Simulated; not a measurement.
## Charge state −1 of V_B in BP (F-43m)

Wanted: the geometry of V_B at charge −1 in BP (F-43m), and the states that it brings. We take a cell of 36 host atoms with 1 B taken out.

Method: plane-wave PAW DFT, r2SCAN; relaxation and single points of a defect supercell at fixed charge in a uniform background.

## 1. The structure

The cell holds 35 atoms: 17 B and 18 P. Its edges and angles: a = 6.415 Å, b = 9.623 Å, c = 9.623 Å, α = 60.0°, β = 60.0°, γ = 60.0°. It derives from BP (space group F-43m). Nearest the centre at fractional (0.500, 0.333, 0.667): P4 at 1.96 Å, P22 at 1.96 Å, P6 at 1.96 Å, P10 at 1.96 Å, B9 at 3.21 Å, B11 at 3.21 Å, B32 at 3.21 Å, B5 at 3.21 Å. The cell carries charge −1.

Coordinates:

```xyz
35
Lattice="0.0000 4.5364 4.5364 6.8046 0.0000 6.8046 6.8046 6.8046 0.0000" Properties=species:S:1:pos:R:3 pbc="T T T"
B     0.0000    0.0000    0.0000
P     3.4023    3.4023    3.4023
B     2.2682    2.2682    0.0000
P     5.6705    5.6705    3.4023
B     4.5364    4.5364    0.0000
P     7.9386    7.9386    3.4023
B     2.2682    0.0000    2.2682
P     5.6705    3.4023    5.6705
B     4.5364    2.2682    2.2682
P     7.9386    5.6705    5.6705
B     6.8046    4.5364    2.2682
P    10.2068    7.9386    5.6705
B     4.5364    0.0000    4.5364
P     7.9386    3.4023    7.9386
B     6.8046    2.2682    4.5364
P    10.2068    5.6705    7.9386
B     9.0727    4.5364    4.5364
P    12.4750    7.9386    7.9386
B     0.0000    2.2682    2.2682
P     3.4023    5.6705    5.6705
B     2.2682    4.5364    2.2682
P     5.6705    7.9386    5.6705
B     4.5364    6.8046    2.2682
P     7.9386   10.2068    5.6705
B     2.2682    2.2682    4.5364
P     5.6705    5.6705    7.9386
B     4.5364    4.5364    4.5364
P     7.9386    7.9386    7.9386
P    10.2068   10.2068    7.9386
B     4.5364    2.2682    6.8046
P     7.9386    5.6705   10.2068
B     6.8046    4.5364    6.8046
P    10.2068    7.9386   10.2068
B     9.0727    6.8046    6.8046
P    12.4750   10.2068   10.2068
```

Screening for the image-charge correction: ε∞ = 9.31, ε0 = 9.42, computed on the host (DFPT, PBEsol, on the r2SCAN cell), and a cell off the functional's own equilibrium shifts the ionic part.

The cell's shortest repeat is 6.4 Å.

## 2. Relaxation, r2SCAN

Each atom starts 0.05 Å or so off its site in a random direction: a symmetric start keeps its symmetry, and would miss off-centre moves and Jahn–Teller distortions. Forces are taken at one point at (¼, ¼, ¼). The cell holds 1 electron more than the neutral one, with a uniform background that keeps it neutral on the whole.

qm1.relax/input.yaml reads:

```yaml
crystal:
  lattice:
    - [0.0, 2.26818541, 2.26818541]
    - [2.26818541, 0.0, 2.26818541]
    - [2.26818541, 2.26818541, 0.0]
  atoms:
    - { symbol: B, position: [0.0, 0.0, 0.0] }
    - { symbol: P, position: [0.75, 0.75, 0.75] }
  supercell: [2, 3, 3]
  defects: [{ vacancy: 28 }]
total_charge: -1
basis:
  ecutwfc: 500
  xc_grid: 2
hamiltonian:
  xc: r2scan
  pseudopotentials: { kind: paw, paw: { folder: soft_1 } }
kpoints:
  mp_grid: { grid: [1, 1, 1], shift: [0.25, 0.25, 0.25] }
scf:
  occupations: { method: fixed }
  max_iter: 60
output:
  forces: true
  charged_corrections: { epsilon: 9.31, static_epsilon: 9.42 }
relax:
  f_tol: 0.02
  max_steps: 80
  random_displacement: { amplitude: 0.05, seed: 4727 }
checkpoint:
  write: "../qm1.relax.run"
  compress: false
  write_wavefunctions: true
  write_every: 100000
```

The run is started by

```
$ dft run input.yaml --threads 8 --pin off --max-ram 15073MiB --backend cpu --events-out ev --progress --plain --runs-dir out
```

Numbers of over 12 decimals in the logs are rounded to 6 here.

Output:

```text
[... repeated set-up lines and file paths are left out, and long positions are rounded to six places ...]
Engine: dft, x86_64-unknown-linux-gnu
Pseudopotentials: kind: paw
Pseudopotential: B, paw, valence charge 3, recommended cutoff 500 eV (meta_gga), soft_1/B.paw
Pseudopotential: P, paw, valence charge 5, recommended cutoff 500 eV (meta_gga), soft_1/P.paw
Functional definition: r2SCAN
  parameter k0 = 0.174
  parameter k1 = 0.065
  parameter a1 = 4.9479
  exchange = r2scan_x(k0 = k0, k1 = k1, a1 = a1)
  correlation = r2scan_c
Crystal: 35 atoms, lattice volume = 420.086 Å³
Basis set: ecut = 500 eV, 10687 PW (Γ), exchange–correlation on 96×144×144 points (8 copies of the dense FFT grid, shifted against one another)
Bands: 106, of which v1, the nominal top of the filled ones, is band 71 counted from 1 (70 counted from 0)
Symmetry: 1 space group operations
k-points: 1
Non-local potential: B, projectors of the file, l = 0: 2, l = 1: 2, l = 2: 1
Non-local potential: P, projectors of the file, l = 0: 2, l = 1: 2, l = 2: 1
PAW form: soft (Blöchl's): semilocal exchange-correlation on the pseudo side does not see the compensation charge
PAW frozen core: B, regenerated for the run's functional (the file was generated under x = pbe(κ = 0.804, μ = 0.219515), c = pbe(β = 0.066725))
PAW frozen core: P, regenerated for the run's functional (the file was generated under x = pbe(κ = 0.804, μ = 0.219515), c = pbe(β = 0.066725))
PAW one-centre angular grid: B, 302 points (default); XC on 223 of its mesh's 2233 points in the sphere
PAW one-centre angular grid: P, 302 points (default); XC on 160 Gauss nodes
Initial density: superposition of atomic densities (chi_scale 0.1, normalization cell, long waves kept (reshape's long-wave potential 0.02 eV rms))
Initial wavefunctions: pseudopotential atomic-orbital guess
Functional: x = r2scan, c = r2scan; τ floored in thin density (d = 2e-4 eV/Å³)
SCF iter   1: F=—  HF=-16335.185179 eV  |F-HF|=—  |Δ(HF+E_count)|=         —  Δρ=8.34e-2  dr2=3.33e1  dr2_τ=3.72e0  ethr=3.10e-3  ⟨swp⟩=6.0  Hψ=400  notcnv=0  defer=33
preconditioner: auto → Resta (q_TF=auto, 2.277 Å⁻¹)  ε∞=4.6  [insulator: Δε(μ)=0.505 eV  Ē_g=11.433 eV  n_scr=82 (ndim 8)  ℏωp=21.6 eV  f_vac=0.000  ε∞_Penn≈4.6]
SCF iter   2: F=—  HF=-16329.112117 eV  |F-HF|=—  |Δ(HF+E_count)|=    6.07e0  Δρ=4.08e-2  dr2=6.68e0  dr2_τ=1.57e-1  ethr=3.10e-3  ⟨swp⟩=3.0  Hψ=194  notcnv=0  defer=32
SCF iter   3: F=—  HF=-16328.494162 eV  |F-HF|=—  |Δ(HF+E_count)|=   6.18e-1  Δρ=9.29e-3  dr2=4.33e-1  dr2_τ=1.17e-2  ethr=3.10e-3  ⟨swp⟩=3.0  Hψ=153  notcnv=0  defer=31
SCF iter   4: F=—  HF=-16328.567260 eV  |F-HF|=—  |Δ(HF+E_count)|=   7.31e-2  Δρ=9.65e-3  dr2=1.14e0  dr2_τ=1.26e-2  ethr=3.05e-4  ⟨swp⟩=4.0  Hψ=178  notcnv=0  defer=33
SCF iter   5: F=—  HF=-16328.521343 eV  |F-HF|=—  |Δ(HF+E_count)|=   4.59e-2  Δρ=3.19e-3  dr2=1.20e-1  dr2_τ=1.96e-3  ethr=3.05e-4  ⟨swp⟩=3.0  Hψ=89  notcnv=0  defer=33
SCF iter   6: F=—  HF=-16328.508518 eV  |F-HF|=—  |Δ(HF+E_count)|=   1.28e-2  Δρ=1.85e-3  dr2=3.72e-2  dr2_τ=3.35e-4  ethr=8.46e-5  ⟨swp⟩=2.0  Hψ=115  notcnv=0  defer=33
SCF iter   7: F=—  HF=-16328.505403 eV  |F-HF|=—  |Δ(HF+E_count)|=   3.12e-3  Δρ=4.70e-4  dr2=2.31e-3  dr2_τ=2.04e-5  ethr=2.62e-5  ⟨swp⟩=2.0  Hψ=82  notcnv=0  defer=33
SCF iter   8: F=—  HF=-16328.505297 eV  |F-HF|=—  |Δ(HF+E_count)|=   1.06e-4  Δρ=2.76e-4  dr2=9.07e-4  dr2_τ=9.06e-6  ethr=1.63e-6  ⟨swp⟩=3.0  Hψ=165  notcnv=0  defer=33
SCF iter   9: F=—  HF=-16328.505244 eV  |F-HF|=—  |Δ(HF+E_count)|=   5.26e-5  Δρ=7.94e-5  dr2=7.42e-5  dr2_τ=3.16e-7  ethr=6.39e-7  ⟨swp⟩=1.0  Hψ=78  notcnv=0  defer=33
SCF iter  10: F=-16328.505236 eV  HF=-16328.505239 eV  |F-HF|=2.32e-6  |Δ(HF+E_count)|=   5.57e-6  Δρ=1.65e-5  dr2=2.96e-6  dr2_τ=4.55e-8  ethr=7.04e-9  ⟨swp⟩=4.0  Hψ=347  notcnv=0
SCF 1 converged in 10 iterations: F = -16328.505236 eV  dr2 = 2.96e-6
  greatest PAW one-centre occupation: 0.780 electrons in one spin orbital (limit 2), on the P atom at site 9 (counted from 0), in its partial waves of l = 0
relax step   1: F+E_penalty+E_count = -16328.50523649 eV  Δ(F+E_penalty+E_count) = +0.000e0 eV  max|allowed force component| = 1.546e0 eV/Å  Δτ_max = 0.0000 Å  (10 SCF iters, dr2 threshold 1.00e-5 eV, accepted)
[... the SCF cycles and remarks between the steps are left out from here to the last step ...]
relax step   2: F+E_penalty+E_count = -16329.22178247 eV  Δ(F+E_penalty+E_count) = -7.165e-1 eV  max|allowed force component| = 9.106e-1 eV/Å  Δτ_max = 0.1051 Å  (5 SCF iters, dr2 threshold 1.00e-4 eV, accepted)
relax step   3: F+E_penalty+E_count = -16329.41009804 eV  Δ(F+E_penalty+E_count) = -1.883e-1 eV  max|allowed force component| = 2.883e-1 eV/Å  Δτ_max = 0.0863 Å  (5 SCF iters, dr2 threshold 5.18e-5 eV, accepted)
relax step   4: F+E_penalty+E_count = -16328.93208382 eV  Δ(F+E_penalty+E_count) = +4.780e-1 eV  max|allowed force component| = 1.629e0 eV/Å  Δτ_max = 0.1887 Å  (6 SCF iters, dr2 threshold 8.33e-6 eV, rejected (line search))
relax step   5: F+E_penalty+E_count = -16329.44208947 eV  Δ(F+E_penalty+E_count) = -3.199e-2 eV  max|allowed force component| = 7.016e-2 eV/Å  Δτ_max = 0.0311 Å  (8 SCF iters, accepted)
relax step   6: F+E_penalty+E_count = -16329.44423339 eV  Δ(F+E_penalty+E_count) = -2.144e-3 eV  max|allowed force component| = 6.402e-2 eV/Å  Δτ_max = 0.0107 Å  (6 SCF iters, accepted)
relax step   7: F+E_penalty+E_count = -16329.44564013 eV  Δ(F+E_penalty+E_count) = -1.407e-3 eV  max|allowed force component| = 2.997e-2 eV/Å  Δτ_max = 0.0155 Å  (7 SCF iters, accepted)
SCF iter   1: F=—  HF=-16329.445873 eV  |F-HF|=—  |Δ(HF+E_count)|=         —  Δρ=2.27e-4  dr2=2.43e-4  dr2_τ=6.83e-5  ethr=2.63e-6  ⟨swp⟩=5.0  Hψ=223  notcnv=0  defer=33
SCF iter   2: F=—  HF=-16329.445888 eV  |F-HF|=—  |Δ(HF+E_count)|=   1.42e-5  Δρ=1.09e-4  dr2=3.87e-5  dr2_τ=9.40e-7  ethr=1.71e-7  ⟨swp⟩=3.0  Hψ=166  notcnv=0  defer=33
SCF iter   3: F=—  HF=-16329.445882 eV  |F-HF|=—  |Δ(HF+E_count)|=   5.71e-6  Δρ=4.49e-5  dr2=7.49e-6  dr2_τ=1.80e-7  ethr=2.73e-8  ⟨swp⟩=3.0  Hψ=147  notcnv=0  defer=28
SCF iter   4: F=—  HF=-16329.445882 eV  |F-HF|=—  |Δ(HF+E_count)|=   3.02e-7  Δρ=1.02e-5  dr2=3.83e-7  dr2_τ=1.37e-8  ethr=5.27e-9  ⟨swp⟩=3.0  Hψ=136  notcnv=0  defer=28
SCF iter   5: F=-16329.445882 eV  HF=-16329.445882 eV  |F-HF|=2.30e-8  |Δ(HF+E_count)|=   1.07e-7  Δρ=3.11e-6  dr2=6.01e-8  dr2_τ=1.76e-9  ethr=7.04e-11  ⟨swp⟩=6.0  Hψ=354  notcnv=0
SCF 8 converged in 5 iterations: F = -16329.445882 eV  dr2 = 6.01e-8
relax step   8: F+E_penalty+E_count = -16329.44588235 eV  Δ(F+E_penalty+E_count) = -2.422e-4 eV  max|allowed force component| = 1.313e-2 eV/Å  Δτ_max = 0.0034 Å  (5 SCF iters, accepted)
NSCF: frozen V_eff on 1 k-points
the band table was solved once a step of the walk had ended and its energy, with any forces and stress, was formed, with the checks that follow a solve (701 applications of the Hamiltonian). They found nothing against the state; [...]
iter 1 solved again at ethr=4.25e-11 eV; its pass at ethr=3.10e-3 eV (dr2=6.03e-8 eV) is discarded
SCF iter   1: F=—  HF=-16329.445882 eV  |F-HF|=—  |Δ(HF+E_count)|=         —  Δρ=3.11e-6  dr2=6.02e-8  dr2_τ=1.76e-9  ethr=4.25e-11  ⟨swp⟩=1.0  Hψ=295  notcnv=0
SCF iter   2: F=-16329.445882 eV  HF=-16329.445882 eV  |F-HF|=4.81e-9  |Δ(HF+E_count)|=   2.06e-9  Δρ=1.64e-6  dr2=8.76e-9  dr2_τ=2.69e-10  ethr=4.24e-11  ⟨swp⟩=5.0  Hψ=278  notcnv=0
SCF 9 converged in 2 iterations: F = -16329.445882 eV  dr2 = 8.76e-9
NSCF: frozen V_eff on 1 k-points
the band table was solved once a step of the walk had ended and its energy, with any forces and stress, was formed, with the checks that follow a solve (450 applications of the Hamiltonian). They found nothing against the state; [...]
SCF converged after 2 iterations
Free energy (F): -16329.445882 eV
Harris-Foulkes:  -16329.445882 eV  (|F-HF|=4.81e-9)
Internal energy: -16329.445882 eV  (E = F + TS)
E sigma→0 (E₀):  -16329.445882 eV
Fermi energy:    9.479605 eV
--- Per-component energies (eV) ---
  E_band       = 316.548709
  E_kinetic    = 2128.694118
  E_local      = -1118.526861  (includes V_loc(G=0)·N_el)
  E_nonlocal   = 695.432381
  E_hartree    = 316.503197
  E_xc         = -1799.929249
  E_vxc        = -1927.569024  (∫ρ·V_xc dr)
  E_paw        = -11542.344283  (= ΣΔE_a)
  E_vpaw       = -182.226940  (= ΣTr[D̂ρ^β])
  E_aug_tail   = 0.000004  (compensation charges beyond the density's cutoff)
  E_vtau       = 87.738780  (kinetic-family band-sum trace: ∫τ·v_τ [+ j·A + Jᵃ·Aᵃ] dr)
  E_ewald      = -5007.326512
  E_core_change = -1.948678  (= ΣΔE_core)
  E_smearing   = -0.000000  (= −TS)
  E_closure    = -0.000000  (closes the sum)
  E_deformation_potential = -15.923105  (in the stress; not in F)
  Σ components = -16329.445882   (vs F -16329.445882, Δ=0.00e0)
--- Forces (eV/Å), atoms counted from 1 ---
  atom   1  B     -0.00020573     0.00128608     0.00124759
  atom   2  P      0.00031307     0.00009166    -0.00154792
  atom   3  B      0.00076113    -0.00072442    -0.00023666
  atom   4  P      0.00124330    -0.00166991    -0.00281815
  atom   5  B      0.00073660     0.00408134    -0.00074989
  atom   6  P      0.00135690    -0.00044112    -0.00450283
  atom   7  B     -0.00176226     0.00338950    -0.00065134
  atom   8  P     -0.00030783     0.00074825     0.00119839
  atom   9  B     -0.00151282     0.00474049     0.00245713
  atom  10  P     -0.00774148     0.00379539     0.00720192
  atom  11  B      0.00171856     0.00270499    -0.00070362
  atom  12  P      0.00045875    -0.00088570     0.00089027
  atom  13  B      0.00044326     0.00086690    -0.00122292
  atom  14  P     -0.00057998     0.00220379     0.00023976
  atom  15  B      0.00075596    -0.00099935    -0.00065725
  atom  16  P      0.00136255    -0.00282136     0.00472561
  atom  17  B     -0.00017016     0.00132147    -0.00221821
  atom  18  P      0.00011554    -0.00373685     0.00061877
  atom  19  B      0.00133961    -0.00031126     0.00069329
  atom  20  P      0.00205374    -0.00354388     0.00026595
  atom  21  B     -0.00150968     0.00035042     0.00114139
  atom  22  P     -0.00204063    -0.01309585     0.00438424
  atom  23  B      0.00001349     0.00371131    -0.00109739
  atom  24  P      0.00119604    -0.00068795     0.00042294
  atom  25  B      0.00160647     0.00164472     0.00020705
  atom  26  P      0.00207583     0.00057603    -0.00310585
  atom  27  B      0.00000792     0.00260607     0.00143208
  atom  28  P     -0.00052400    -0.00439573    -0.00063810
  atom  29  P      0.00165685    -0.00006989    -0.00048963
  atom  30  B     -0.00120574     0.00014759    -0.00190276
  atom  31  P      0.00154538    -0.00066637    -0.00242371
  atom  32  B     -0.00148745     0.00037228     0.00082703
  atom  33  P      0.00107920    -0.00363746     0.00064631
  atom  34  B     -0.00009818     0.00049298    -0.00179487
  atom  35  P     -0.00175992     0.00211266    -0.00077032
  max |Σ_I F_I| component: 1.07e-3 eV/Å
--- Charged-cell corrections in eV (Makov–Payne, q = -1.000 e, ε = 9.420) ---
  F (periodic)     = -16329.445882  (uncorrected; the corrections below are reported, never added to it)
  E_corr1          = +0.286189  (monopole, q²α_M/2εL)
  F Makov-Payne    = -16329.159694  (F + E_corr1; no measured alignment; for a localised charge, not one spread in a band: unchecked)
  no potential alignment in this run, which stands beside a crystal: run the host's input off dft write-host-input, and read the two finished runs by dft place-levels (neither reads a slab, a wire or a sheet, whose cell leaves a vacuum)
--- Band table (eV) ---
  k-point 0: bands = ["-7.0749", "-5.4831", "-5.2938", "-5.2794", [... 98 left out ...] "14.6166", "14.9346", "14.9766", "15.0895"]
--- Relaxed structure (8 steps of the walk, 7 accepted, 0 SCFs on fresh bases) ---
  F+E_penalty+E_count = -16329.44588235 eV   max|allowed force component| = 1.313e-2 eV/Å
  atoms:
    - { symbol: B, position: [0.001329, 0.001020, -0.000281] }
    - { symbol: P, position: [0.372475, 0.248158, 0.252186] }
    - { symbol: B, position: [-0.000657, 0.000686, 0.332878] }
    - { symbol: P, position: [0.385441, 0.254597, 0.581243] }
    - { symbol: B, position: [0.007297, -0.000908, 0.663843] }
    - { symbol: P, position: [0.385438, 0.256743, 0.912140] }
    - { symbol: B, position: [0.009227, 0.334165, -0.003641] }
    - { symbol: P, position: [0.374325, 0.580448, 0.250304] }
    - { symbol: B, position: [-0.004818, 0.330235, 0.338380] }
    - { symbol: P, position: [0.360342, 0.582903, 0.590413] }
    - { symbol: B, position: [0.009145, 0.329011, 0.662381] }
    - { symbol: P, position: [0.377320, 0.581860, 0.917272] }
    - { symbol: B, position: [-0.000913, 0.665911, 0.002032] }
    - { symbol: P, position: [0.375461, 0.916608, 0.249562] }
    - { symbol: B, position: [-0.003016, 0.666016, 0.335247] }
    - { symbol: P, position: [0.380162, 0.912205, 0.583523] }
    - { symbol: B, position: [-0.006694, 0.670200, 0.665959] }
    - { symbol: P, position: [0.378267, 0.918749, 0.912572] }
    - { symbol: B, position: [0.504559, 0.004823, -0.007145] }
    - { symbol: P, position: [0.876267, 0.249694, 0.249329] }
    - { symbol: B, position: [0.500474, -0.001283, 0.334276] }
    - { symbol: P, position: [0.859071, 0.246679, 0.593482] }
    - { symbol: B, position: [0.499327, 0.004753, 0.663360] }
    - { symbol: P, position: [0.883587, 0.249446, 0.913063] }
    - { symbol: B, position: [0.502687, 0.332948, 0.001788] }
    - { symbol: P, position: [0.874450, 0.579236, 0.252301] }
    - { symbol: B, position: [0.496705, 0.330954, 0.333938] }
    - { symbol: P, position: [0.874760, 0.578108, 0.583820] }
    - { symbol: P, position: [0.874189, 0.583853, 0.916257] }
    - { symbol: B, position: [0.497495, 0.668979, 0.001341] }
    - { symbol: P, position: [0.877299, 0.914967, 0.248464] }
    - { symbol: B, position: [0.498524, 0.660512, 0.337860] }
    - { symbol: P, position: [0.872939, 0.919209, 0.582561] }
    - { symbol: B, position: [0.498467, 0.663331, 0.668149] }
    - { symbol: P, position: [0.880257, 0.915385, 0.914219] }
```

Elapsed: 12 s, on 8 threads of Intel Xeon 6975P-C (Granite Rapids), shared host; peak memory 0.87 GiB; 70 s of CPU time.

The steps of the relaxation:

```tsv
step	energy less that of the first step (eV)	largest force component (eV/Å)
1	0.0000	1.5456
2	-0.7165	0.9106
3	-0.9049	0.2883
4	-0.4268	1.6291
5	-0.9369	0.0702
6	-0.9390	0.0640
7	-0.9404	0.0300
8	-0.9406	0.0131
```

Relaxation step 4 was tried and not accepted.

The atoms that moved most (Å, from the sites as typed, ahead of the random displacement, the mean shift of all atoms taken out):

```tsv
atom	dx	dy	dz	length
P22	0.050	-0.006	-0.094	0.107
P6	0.018	0.014	0.094	0.096
P4	0.020	0.030	0.079	0.087
P10	0.048	-0.021	-0.069	0.087
B19	-0.013	-0.031	0.054	0.063
B11	-0.055	0.010	0.013	0.058
B32	-0.008	0.021	-0.048	0.053
B7	-0.016	0.014	0.048	0.053
```

Final coordinates:

```xyz
35
Lattice="0.0000 4.5364 4.5364 6.8046 0.0000 6.8046 6.8046 6.8046 0.0000" Properties=species:S:1:pos:R:3 pbc="T T T"
B     0.0050    0.0041    0.0130
P     3.4046    3.4057    3.3783
B     2.2697    2.2621    0.0017
P     5.6875    5.7036    3.4809
B     4.5110    4.5503    0.0269
P     7.9537    7.9552    3.4955
B     2.2491    0.0171    2.3157
P     5.6529    3.4013    5.6478
B     4.5496    2.2807    2.2252
P     7.9839    5.6521    5.6010
B     6.7460    4.5487    2.2803
P    10.2009    7.9533    5.6710
B     4.5451    0.0097    4.5271
P     7.9353    3.4014    7.9403
B     6.8131    2.2675    4.5183
P    10.1778    5.6952    7.9317
B     9.0920    4.5012    4.5300
P    12.4613    7.9256    7.9676
B    -0.0158    2.2402    2.3217
P     3.3956    5.6716    5.6741
B     2.2659    4.5449    2.2616
P     5.7169    7.9354    5.5756
B     4.5462    6.7790    2.2975
P     7.9104   10.2213    5.7056
B     2.2777    2.2925    4.5459
P     5.6582    5.6836    7.9083
B     4.5243    4.5255    4.5052
P     7.9064    7.9409    7.9020
P    10.2076   10.2004    7.9385
B     4.5612    2.2659    6.8089
P     7.9166    5.6704   10.2057
B     6.7935    4.5605    6.7560
P    10.2189    7.9240   10.2148
B     9.0601    6.8077    6.7749
P    12.4496   10.2140   10.2220
```

The largest force component ends at 0.0131 eV/Å, within the tolerance of 0.02 eV/Å. The energy fell by 0.94 eV, counted from the randomly displaced start.

Neighbours of the ideal centre at the end:

```tsv
atom	distance (Å)
P22	1.882
P4	1.890
P6	1.931
P10	1.963
B19	3.150
B32	3.156
B7	3.161
B9	3.168
B34	3.178
B23	3.180
B11	3.191
B27	3.224
```

(Continued in part 2 of 2.)

[Logs are printed without paths, hosts, clocks, repeated set-up lines and the standing remarks that a program may print on its own settings, such as how far it seeks lower states.]

[Hosts, paths, dates, database ids (printed as entryN), source tags and the programs' standing remarks are cut or masked in the printed files.]

[A defect's name tells the site on which it was built; relaxed atoms can leave that site.]

[For some hosts the program warned that the k-mesh of the response run may be too coarse for force constants and the static dielectric constant; such warnings are not shown here.]
